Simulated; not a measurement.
```
! title: TlBi2 (P6/mmm): phonons and vibrational spectra
! method: DFT PBEsol, scalar-relativistic, plane waves, PAW; PAW set soft_1
! program: unnamed code
! settings of one run: cutoff 420 eV, 12×12×16 k-mesh, 2×2×4 q-mesh, Methfessel-Paxton occupations, smearing width 0.2 eV, PAW set soft 1
! cost: 4 runs, 13 min in all on 4 threads of Arm Neoverse V2, shared host (the runs of this entry)
! notes: With no gap, or one that is small against the smearing, the frequencies hang on the k mesh and the smearing, most of all near Kohn anomalies. The phonon runs are without spin polarisation, although the cell has an odd electron count. Spin-orbit coupling is left out, which can matter for the heavy elements here. The PAW files were made for PBE and serve the other functionals too. These are harmonic frequencies at zero temperature: anharmonic shifts, linewidths and thermal expansion are left out.
! space group after relaxation (within 0.01 Å): P6/mmm
! volume per atom: 30.6 Å³
! electronic character: no gap on this mesh
! highest optical mode at the zone centre (no LO-TO term): 75.8 cm⁻¹
! lowest optical zone-centre mode: 25.8 cm⁻¹
! lowest mode on the q mesh (acoustic modes at Γ apart): 23.0 cm⁻¹
! highest frequency on the path or at a solved wavevector: 82.6 cm⁻¹
! zero-point energy per atom: 9.5 meV
! heat capacity at 300 K: 24.8 J/(mol atoms K)
! vibrational entropy at 300 K: 61.8 J/(mol atoms K)
! Debye temperature (second moment): 101 K
! imaginary modes on the 2×2×4 q mesh: none
CELL_PARAMETERS angstrom
5.61018 0.00000 0.00000
-2.80509 4.85856 0.00000
0.00000 0.00000 3.36537
ATOMIC_POSITIONS crystal
Tl 0.00000 0.00000 0.00000
Bi 0.66667 0.33333 0.50000
Bi 0.33333 0.66667 0.50000
```

[Logs are printed without paths, hosts, clocks, repeated set-up lines and the standing remarks that a program may print on its own settings, such as how far it seeks lower states.]

[Hosts, paths, dates, database ids (printed as entryN), source tags and the programs' standing remarks are cut or masked in the printed files.]
